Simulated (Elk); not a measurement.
# GdCu2Pb2: spin-resolved bands and density of states

How do the spin channels of GdCu2Pb2 fill?

Main program and level: Elk 11.2.3 (patched build); LDA (Perdew-Wang); all-electron APW+lo, Dirac cores, scalar-relativistic bands.

### Step 1. The starting structure

The structure is tetragonal, space group I4/mmm (No. 139). Conventional cell: a = 4.142 Å, b = 4.142 Å, c = 10.581 Å, α = 90.00°, β = 90.00°, γ = 90.00°. Nearest to Gd lie 8 Pb at 3.24 Å and 8 Cu at 3.36 Å. Nearest to Cu lie 4 Pb at 2.43 Å and 4 Cu at 2.93 Å and 4 Gd at 3.36 Å. Pb has 4 Cu at 2.43 Å and 1 Pb at 2.75 Å and 4 Gd at 3.24 Å nearest. invented: GdCo2Ge2 (I4/mmm) with Pb for Ge, Cu for Co. Farther neighbours are not listed.

As a file:

```cif
data_structure
_symmetry_space_group_name_H-M 'I4/mmm'
_symmetry_Int_Tables_number 139
_cell_length_a 4.1417
_cell_length_b 4.1417
_cell_length_c 10.5807
_cell_angle_alpha 90.000
_cell_angle_beta 90.000
_cell_angle_gamma 90.000
_cell_volume 181.50
loop_
_atom_site_label
_atom_site_type_symbol
_atom_site_symmetry_multiplicity
_atom_site_Wyckoff_symbol
_atom_site_fract_x
_atom_site_fract_y
_atom_site_fract_z
_atom_site_occupancy
Gd1 Gd 2 a 0.00000 0.00000 0.00000 1
Cu1 Cu 4 d 0.50000 0.00000 0.25000 1
Pb1 Pb 4 e 0.00000 0.00000 0.37005 1
```

The cell is a made-up one and need not be a known phase.

### Step 2. Ground-state run

Bands and densities of states are read from a converged potential, so the magnetic state comes first.

This is the lowest of the starts that converged (ferro +).

The last three numbers of an atom's line are a seed field in its sphere. It points against the wanted moment and shrinks by the factor reducebf each loop.

Input file elk.in:

```
tasks
  0

xctype
  3

rgkmax
  7.0

nempty
  8

swidth
  0.008

reducebf
  0.6

epsengy
  1e-05

maxscl
  100

lmaxi
  3

spinpol
  .true.

sppath
  './'

avec
  -3.91334690409 3.91334690409 9.99733150068
  3.91334690409 -3.91334690409 9.99733150068
  3.91334690409 3.91334690409 -9.99733150068

atoms
  3
  'Gd.in'
  1
  0.0000000000 0.0000000000 0.0000000000   0.000000 0.000000 -0.500000
  'Cu.in'
  2
  0.2500000000 0.7500000000 0.5000000000   0.000000 0.000000 0.000000
  0.7500000000 0.2500000000 0.5000000000   0.000000 0.000000 0.000000
  'Pb.in'
  2
  0.3700527700 0.3700527700 0.0000000000   0.000000 0.000000 0.000000
  0.6299472300 0.6299472300 0.0000000000   0.000000 0.000000 0.000000

ngridk
  8 8 8
```

Command:

```
$ OMP_NUM_THREADS=4 elk
```

Numbers of over 12 decimals in the logs are rounded to 6 here.

Log:

```text
Warning(init1): few empty states an atom for a second variation :    8.000000000
 they are its basis, with spin, DFT+U, afieldc (12 by default), in Hartree-Fock and RDMFT; 30 and more for pressures
Warning(gndstate): the lowest level lies among the core levels :   -2.233481223      -2.418413224
 is it the species file's wish, or a core state in the basis a second time?
Warning(gndstate): core states of species 2 leak from the muffin-tin :   0.9090785887E-03
Warning(gndstate): core states of species 3 leak from the muffin-tin :   0.6545177436E-02

--- INFO.OUT ---
┌─────────────────────────┐
│ Elk code version 11.2.3 │
└─────────────────────────┘

All units are atomic (Hartree, Bohr, etc.)

┌─────────────────────────────────────────────────┐
│ Ground-state run starting from atomic densities │
└─────────────────────────────────────────────────┘

Lattice vectors :
  -3.913346904       3.913346904       9.997331501
   3.913346904      -3.913346904       9.997331501
   3.913346904       3.913346904      -9.997331501

Species : 1 (Gd)
 parameters loaded from : Gd.in
 name : gadolinium
 nuclear charge    :   -64.00000000
 electronic charge :    64.00000000
 atomic mass :    286649.2145
 muffin-tin radius :    2.800000000
 number of radial points in muffin-tin :    697
 inner part over the whole radius :   0.9876862568E-02
 number on inner part of muffin-tin    :    499
 approximate nuclear radius :   0.9600684756E-04
 number of mesh points to nuclear radius :    256
 atomic positions (lattice), magnetic fields (Cartesian) :
  1 :   0.00000000  0.00000000  0.00000000    0.00000000  0.00000000 -0.50000000

Species : 2 (Cu)
 parameters loaded from : Cu.in
 name : copper
 nuclear charge    :   -29.00000000
 electronic charge :    29.00000000
 atomic mass :    115837.2717
 muffin-tin radius :    2.095795567
 number of radial points in muffin-tin :    497
 inner part over the whole radius :   0.9978062325E-02
 number on inner part of muffin-tin    :    350
 approximate nuclear radius :   0.7406004541E-04
 number of mesh points to nuclear radius :    170
 atomic positions (lattice), magnetic fields (Cartesian) :
  1 :   0.25000000 -0.25000000  0.50000000    0.00000000  0.00000000  0.00000000
  2 :  -0.25000000  0.25000000  0.50000000    0.00000000  0.00000000  0.00000000

Species : 3 (Pb)
 parameters loaded from : Pb.in
 name : lead
 nuclear charge    :   -82.00000000
 electronic charge :    82.00000000
 atomic mass :    377702.4943
 muffin-tin radius :    2.445094828
 number of radial points in muffin-tin :    697
 inner part over the whole radius :   0.9909558520E-02
 number on inner part of muffin-tin    :    499
 approximate nuclear radius :   0.1047603524E-03
 number of mesh points to nuclear radius :    265
 atomic positions (lattice), magnetic fields (Cartesian) :
  1 :   0.37005277  0.37005277  0.00000000    0.00000000  0.00000000  0.00000000
  2 :  -0.37005277 -0.37005277  0.00000000    0.00000000  0.00000000  0.00000000

Total number of atoms per unit cell :    5
Total muffin-tin volume :    291.5352617
 ratio of muffin-tin to unit cell volume :   0.4760475233

Spin treatment :
 spin-polarised
 global magnetic field (Cartesian) :    0.000000000       0.000000000       0.000000000
 collinear magnetisation in z-direction

Number of Bravais lattice symmetries :   16
Number of crystal symmetries         :   16
Crystal has inversion symmetry
Real symmetric eigensolver will be used

k-point grid :      8     8     8
k-point offset :    0.000000000       0.000000000       0.000000000
k-point set is reduced with full crystal symmetry group
Total number of k-points :       59

Muffin-tin radius times maximum |G+k| :    7.000000000
 using average radius
Maximum |G+k| for APW functions       :    2.945686393
Maximum (1/2)|G+k|²                   :    4.338534163
Maximum |G| for potential and density :    12.00000000
Constant for pseudocharge density :    8
 order of it for each species :   15  15  15
 order of it for pair densities of each species (exact exchange by exxq0 0: 15) :   14   6  10
Radial integration step length :    1

G-vector grid sizes :     45    45    45
Number of G-vectors :    17803

Maximum angular momentum used for
 APW functions            :    8
 outer part of muffin-tin :    6
 inner part of muffin-tin :    3

Number of empty states         :     40
Total number of valence states :    162
Total number of core states    :    206

Third-order local-orbitals added for an l without core states : T
Total number of local-orbitals :    108

Exchange-correlation functional :      3     0     0
 Perdew-Wang/Ceperley-Alder, Phys. Rev. B 45, 13244 (1992)
 gradient requirement :    0
 local density approximation (LDA)

Smearing type :    3
 Fermi-Dirac
Smearing width :   0.8000000000E-02
Effective electronic temperature (K) :    2526.200198

Mixing type :    3
 Broyden mixing, J. Phys. A: Math. Gen. 17, L317 (1984)

Kohn-Sham potential initialised from atomic data

┌──────────────────────────────┐
│ Self-consistent loop started │
└──────────────────────────────┘

┌─────────────────┐
│ Loop number : 1 │
└─────────────────┘

Energies :
 Fermi                       :     0.215673
 sum of occupied eigenvalues :     -34699.965770351
 electron kinetic            :      64375.834950483
 core electron kinetic       :      63499.750086775
 Coulomb                     :     -119646.09758265
 Coulomb potential           :     -97421.456610125
 nuclear-nuclear             :     -5134.8289788419
 electron-nuclear            :     -131714.10987970
 Hartree                     :      17202.841275893
 Madelung                    :     -70935.369277585
 xc potential                :     -1654.1291293069
 xc effective B-field        :    -0.85843923043145E-01
 external B-field            :      0.000000
 exchange                    :     -1103.3861008126
 correlation                 :     -28.808033963755
 electron entropic           :    -0.63211126761070E-01
 total energy                :     -56402.519978067
 (external B-field energy excluded from total)

Density of states at Fermi energy :    319.1653621
 (states/Hartree/unit cell)

Estimated indirect band gap :   0.3330345427E-03
 from k-point 5 to k-point 4
Estimated direct band gap   :   0.1340912726E-02
 at k-point 54

Charges :
 core                        :    206.0000000
 valence                     :    80.00000000
 interstitial                :    8.854342784
 muffin-tins (core leakage)
  species : 1 (Gd)
   atom 1                    :    66.27583559     (  0.5514278207E-05)
  species : 2 (Cu)
   atom 1                    :    25.65289996     (  0.1007436598E-02)
   atom 2                    :    25.65289996     (  0.1007436598E-02)
  species : 3 (Pb)
   atom 1                    :    79.78201085     (  0.6981496334E-02)
   atom 2                    :    79.78201085     (  0.6981496334E-02)
 total in muffin-tins        :    277.1456572
 total calculated charge     :    285.9829635
 total charge                :    286.0000000
 error                       :   0.1703647551E-01

Moments :
 interstitial                :   0.4039896302E-01
 muffin-tins
  species : 1 (Gd)
   atom 1                    :    2.687580067
  species : 2 (Cu)
   atom 1                    :   0.1959816302E-02
   atom 2                    :   0.1959816302E-02
  species : 3 (Pb)
   atom 1                    :  -0.7653111570E-02
   atom 2                    :  -0.7653111570E-02
 total in muffin-tins        :    2.676193477
 total moment                :    2.716592440

[... earlier loops left out ...]

┌──────────────────┐
│ Loop number : 27 │
└──────────────────┘

Energies :
 Fermi                       :     0.362137
 sum of occupied eigenvalues :     -34674.218451920
 electron kinetic            :      64350.913359059
 core electron kinetic       :      63504.266487872
 Coulomb                     :     -119632.27295567
 Coulomb potential           :     -97523.743516892
 nuclear-nuclear             :     -5134.8289788419
 electron-nuclear            :     -131584.55628094
 Hartree                     :      17087.112304117
 Madelung                    :     -70870.401197223
 xc potential                :     -1500.7980177469
 xc effective B-field        :    -0.590276
 external B-field            :      0.000000
 exchange                    :     -1102.5300207362
 correlation                 :     -28.765859952397
 electron entropic           :    -0.15344330862263E-01
 total energy                :     -56412.670821629
 (external B-field energy excluded from total)

Density of states at Fermi energy :    63.16853607
 (states/Hartree/unit cell)

Estimated indirect band gap :   0.1989710505E-02
 from k-point 8 to k-point 5
Estimated direct band gap   :   0.3582548503E-02
 at k-point 8

Charges :
 core                        :    206.0000000
 valence                     :    80.00000000
 interstitial                :    8.691600045
 muffin-tins (core leakage)
  species : 1 (Gd)
   atom 1                    :    62.13532443     (  0.5985898092E-05)
  species : 2 (Cu)
   atom 1                    :    27.71275416     (  0.9090785887E-03)
   atom 2                    :    27.71275416     (  0.9090785887E-03)
  species : 3 (Pb)
   atom 1                    :    79.87378360     (  0.6545177436E-02)
   atom 2                    :    79.87378360     (  0.6545177436E-02)
 total in muffin-tins        :    277.3084000
 total calculated charge     :    285.9838333
 total charge                :    286.0000000
 error                       :   0.1616667541E-01

Moments :
 interstitial                :   0.8196252981E-01
 muffin-tins
  species : 1 (Gd)
   atom 1                    :    6.794689230
  species : 2 (Cu)
   atom 1                    :  -0.9395801202E-02
   atom 2                    :  -0.9395801202E-02
  species : 3 (Pb)
   atom 1                    :  -0.1549816059E-01
   atom 2                    :  -0.1549816059E-01
 total in muffin-tins        :    6.744901306
 total moment                :    6.826863836

┌──────────────────────────────┐
│ Self-consistent loop stopped │
└──────────────────────────────┘

Warning : the lowest level lies among the core levels :   -2.233481223      -2.418413224

Warning : core states of species 2 leak from the muffin-tin :   0.9090785887E-03

Warning : core states of species 3 leak from the muffin-tin :   0.6545177436E-02

Wrote STATE.OUT
```

Elapsed: 6.7 min, on 4 threads of Arm Neoverse V1, shared host; peak memory 0.51 GiB; 26 min of CPU time.

Spin moment in the muffin-tin sphere by atom:

```csv
atom,spin moment in the muffin-tin sphere (μB)
Gd1,6.79
Cu2,-0.01
Cu3,-0.01
Pb4,-0.02
Pb5,-0.02
```

Read from the output:

- density of states at the Fermi level: 2.321 states/eV/cell
- moment between the spheres: 0.08196 μB
- magnetization: 6.827 μB
- final state: ferromagnetic

### Step 3. Bands and density of states

The potential is kept. Point names follow a standard table for this cell's lattice and can differ from other conventions. The density of states is interpolated from the levels on the mesh (so its value at the Fermi level can differ from the smeared one of the ground-state run), and the bands are solved anew along a path of special points.

Edit elk.in of step 2 so:

```diff
@@ -1,3 +1,7 @@
 tasks
-  0
+  10
+  20
+  15
+  33
+  73
 
@@ -42,3 +46,3 @@
   1
-  0.0000000000 0.0000000000 0.0000000000   0.000000 0.000000 -0.500000
+  0.0000000000 0.0000000000 0.0000000000   0.000000 0.000000 -0.000500
   'Cu.in'
@@ -54 +58,22 @@
   8 8 8
+
+wplot
+  300 60 1
+  -0.35000 0.25000
+
+plot1d
+  7 84
+  0.00000000 0.00000000 0.00000000
+  0.00000000 0.00000000 0.50000000
+  0.25000000 0.25000000 0.25000000
+  0.00000000 0.50000000 0.00000000
+  0.00000000 0.00000000 0.00000000
+  0.50000000 0.50000000 -0.50000000
+  0.28830615 0.71169385 -0.28830615
+
+plot3d
+  0 0 0
+  1 0 0
+  0 1 0
+  0 0 1
+  31 31 31
```

Command:

```
$ OMP_NUM_THREADS=4 elk
```

Log:

```text
┌─────────────────────────────────┐
│ Elk code version 11.2.3 started │
└─────────────────────────────────┘

┌───────────────────┐
│ Current task : 10 │
└───────────────────┘
Info(checkmt): changed muffin-tin radius of species 2 (Cu) from   2.4000 to   2.0958
Info(checkmt): changed muffin-tin radius of species 3 (Pb) from   2.8000 to   2.4451

Info(writedos):
 Total density of states written to TDOS.OUT

 Partial density of states written to PDOS_Sss_Aaaaa.OUT
 for all species and atoms

 Spin-quantisation axis :    0.000000000       0.000000000       1.000000000

 Eigenvalues of a random matrix symmetrised with the site
 symmetries in the Yₗₘ basis written to ELMIREP.OUT for all
 species and atoms. Degenerate eigenvalues correspond to
 irreducible representations of each site symmetry group

 Interstitial density of states written to IDOS.OUT

 Fermi energy is at zero in plots

 DOS units are states/Hartree/unit cell

┌───────────────────┐
│ Current task : 20 │
└───────────────────┘

Info(bandstr):
 Band structure plot written to BAND.OUT

 Fermi energy is at zero in plot

 Vertex location lines written to BANDLINES.OUT

┌───────────────────┐
│ Current task : 15 │
└───────────────────┘

Warning(init1): few empty states an atom for a second variation :    8.000000000
 they are its basis, with spin, DFT+U, afieldc (12 by default), in Hartree-Fock and RDMFT; 30 and more for pressures

Info(writelsj):
 muffin-tin L, S and J expectation values written to LSJ.OUT

┌───────────────────┐
│ Current task : 33 │
└───────────────────┘

Info(rhoplot): 3D density plot written to RHO3D.OUT

┌───────────────────┐
│ Current task : 73 │
└───────────────────┘

Info(vecplot):
 3D magnetisation density written to MAG3D.OUT

┌──────────────────┐
│ Elk code stopped │
└──────────────────┘
```

The job ended after 2.1 min (4 threads; peak memory 0.49 GiB; 6.9 min of CPU time).

Electronic bands along the path, in eV, zero at the Fermi level; # counts the bands kept:

```csv
point,up #21,up #22,up #23,up #24,down #14,down #15,down #16,down #17
Γ,-2.03,-0.63,1.77,1.77,-1.89,-0.16,0.49,0.50
0.52 of the way,-2.09,-1.54,-1.32,2.79,-2.03,-1.31,-1.17,0.73
X,-2.62,-2.44,-2.30,1.74,-2.60,-2.24,-2.13,0.59
halfway,-2.61,-2.42,-2.32,1.02,-2.60,-2.23,-2.15,0.51
P,-2.64,-2.37,-2.37,0.61,-2.62,-2.19,-2.19,0.39
0.47 of the way,-1.87,-1.65,-1.28,0.87,-1.75,-1.60,-1.23,0.61
N,-1.01,0.18,0.59,1.76,-0.78,0.05,0.49,0.58
halfway,-1.29,-1.09,0.36,1.36,-1.08,-1.02,0.34,0.62
Γ,-2.03,-0.63,1.77,1.77,-1.89,-0.16,0.49,0.50
halfway,-1.93,-0.56,1.70,1.70,-1.91,-0.13,0.65,0.65
M,-0.49,-0.11,1.46,1.46,-0.10,0.20,0.50,0.68
0.46 of the way,0.09,0.20,0.24,1.71,0.09,0.23,0.46,0.61
S,-1.12,-0.85,1.40,1.84,-0.94,-0.87,0.59,0.69
```

The density of states has structure finer than the step of the table below, so its rows give means over 1 eV, whole bins alone (the curve runs from -9.52 to 6.75 eV). Peaks (eV: height): up -3.9: 39.1; down -4.1: 10.7, -3.6: 11.5, 0.8: 29.3; Gd1 f up -3.9: 32.3; Gd1 f down 0.8: 27.9; Cu2 d up -4.1: 3.90, -3.6: 4.70.

Table of density of states by energy, zero at the Fermi level; means over each step; 7 of 8 lines; values in states/eV/cell:

```csv
energy (eV),up,down,Gd1 f up,Gd1 f down,Cu2 d up,Cu2 d down,Pb4 p up
-9,0.489,0.501,0.00164,0.00105,0.0182,0.0189,0.00595
-8,0,0,0,0,0,0,0
-7,0,0,0,0,0,0,0
-6,0.874,0.751,0.00772,0.00125,0.0945,0.0837,0.0693
-5,1.77,1.71,0.0487,0.00270,0.452,0.443,0.0938
-4,14.1,7.44,6.77,0.00688,2.95,3.03,0.109
-3,1.81,1.58,0.0903,0.00526,0.572,0.515,0.0482
-2,1.45,1.38,0.0169,0.0133,0.238,0.222,0.0881
-1,1.10,1.17,0.00890,0.0454,0.114,0.120,0.0726
0,0.642,0.871,0.00553,0.257,0.0481,0.0491,0.0397
1,0.811,7.13,0.00664,6.33,0.0507,0.0459,0.0410
2,1.08,0.959,0.00729,0.146,0.0491,0.0460,0.0350
3,1.89,1.42,0.0115,0.0489,0.0436,0.0456,0.0417
4,1.67,1.90,0.0106,0.0394,0.0279,0.0339,0.0567
5,1.69,1.89,0.0134,0.0267,0.0322,0.0300,0.0987
6,0.879,1.18,0.00823,0.0160,0.0151,0.0192,0.0460
```

### Step 4. Summary of results

```json
{
  "state": "ferromagnetic",
  "largest moment": "6.79 μB"
}
```

In words: Right at the Fermi level (the table gives means over its steps) the density of states is 0.70 states/eV a cell for spin up and 0.85 for spin down. Within the window shown, the centres of the Gd1 f states of the two spins lie 4.7 eV apart, a rough measure of the splitting of the spins. The state is the lowest of the starts that converged; no opposed start was among them. These are Kohn–Sham levels without spin–orbit coupling. The f shell is half filled, so the spin-only picture is fair.

[Logs and program files are shortened in this print: banners, set-up blocks, solver, clock and traceback lines can be left out without a mark of their own.]

[Logs are printed without paths, hosts, clocks, repeated set-up lines and the standing remarks that a program may print on its own settings, such as how far it seeks lower states.]

[Hosts, paths, dates, database ids (printed as entryN), source tags and the programs' standing remarks are cut or masked in the printed files.]

[Where a cell is said to come from a database of computed structures, the database is the Materials Project.]
